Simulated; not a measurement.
An input for the program (B2O3 (P3_121)):

```yaml
crystal:
  lattice:
    - [4.292442, 0.0, 0.0]
    - [-2.146221, 3.7173638163, 0.0]
    - [0.0, 0.0, 8.256303]
  atoms:
    - { symbol: B, position: [0.3972578021, 0.2378997705, 0.2259965865] }
    - { symbol: B, position: [0.7621002295, 0.1593580316, 0.5593299198] }
    - { symbol: B, position: [0.8406419684, 0.6027421979, 0.8926632532] }
    - { symbol: B, position: [0.2378997705, 0.3972578021, 0.7740034135] }
    - { symbol: B, position: [0.1593580316, 0.7621002295, 0.4406700802] }
    - { symbol: B, position: [0.6027421979, 0.8406419684, 0.1073367468] }
    - { symbol: O, position: [0.5992641022, 0.1557044988, 0.1257642268] }
    - { symbol: O, position: [0.8442955012, 0.4435596034, 0.4590975601] }
    - { symbol: O, position: [0.5564403966, 0.4007358978, 0.7924308935] }
    - { symbol: O, position: [0.1557044988, 0.5992641022, 0.8742357732] }
    - { symbol: O, position: [0.4435596034, 0.8442955012, 0.5409024399] }
    - { symbol: O, position: [0.4007358978, 0.5564403966, 0.2075691065] }
    - { symbol: O, position: [0.155218384, 0.0, 0.3333333333] }
    - { symbol: O, position: [0.0, 0.155218384, 0.6666666667] }
    - { symbol: O, position: [0.844781616, 0.844781616, 0.0] }
kpoints:
  mp_grid: { grid: [6, 6, 2] }
  band_path:
    path:
      - [0.0, 0.0, 0.0]
      - [0.5, 0.0, 0.0]
      - [0.33333333, 0.33333333, 0.0]
      - [0.0, 0.0, 0.5]
      - [0.5, 0.0, 0.5]
      - [0.33333333, 0.33333333, 0.5]
      - [0.233333331, 0.233333331, 0.5]
      - [0.0, 0.0, 0.45]
    npoints: 1
hamiltonian:
  xc: hse06
  pseudopotentials: { kind: paw, paw: { folder: soft_1 } }
scf:
  occupations: { method: fixed }
  n_extra_bands: 9
output:
  eigenvalues: true
```

```sh
dft run input.yaml --threads 2 --pin off --max-ram 92160MiB --backend cuda --events-out ev --progress --plain --runs-dir out --devices 1 --max-vram 13GiB
```

How long will it take on 1 × NVIDIA H100 80GB HBM3 (shared by 6 runs) with 2 threads of AMD EPYC 7R13 (Zen 3), shared host, and how much memory?

It took 58 s; on shared hardware allow 29 s to 1.9 min. Peak host memory was 1.7 GiB. The sizes that set the cost: 2589 plane waves a state, 14 irreducible k points and 16 SCF cycles.

Exact exchange couples every pair of k points and filled bands, so it costs far more than a semilocal run.

[Paths, hosts, dates, memory and timing lines, banners, echoed tables and standing remarks are left out of the program output.]

[Logs are printed without paths, hosts, clocks, repeated set-up lines and the standing remarks that a program may print on its own settings, such as how far it seeks lower states.]

[Runs of the session that timed out or met a known fault of the program may be left out.]

[Cells called generated may have been cut or substituted from an entry of the Crystallography Open Database or the Materials Project.]

[Hosts, paths, dates, database ids (printed as entryN), source tags and the programs' standing remarks are cut or masked in the printed files.]
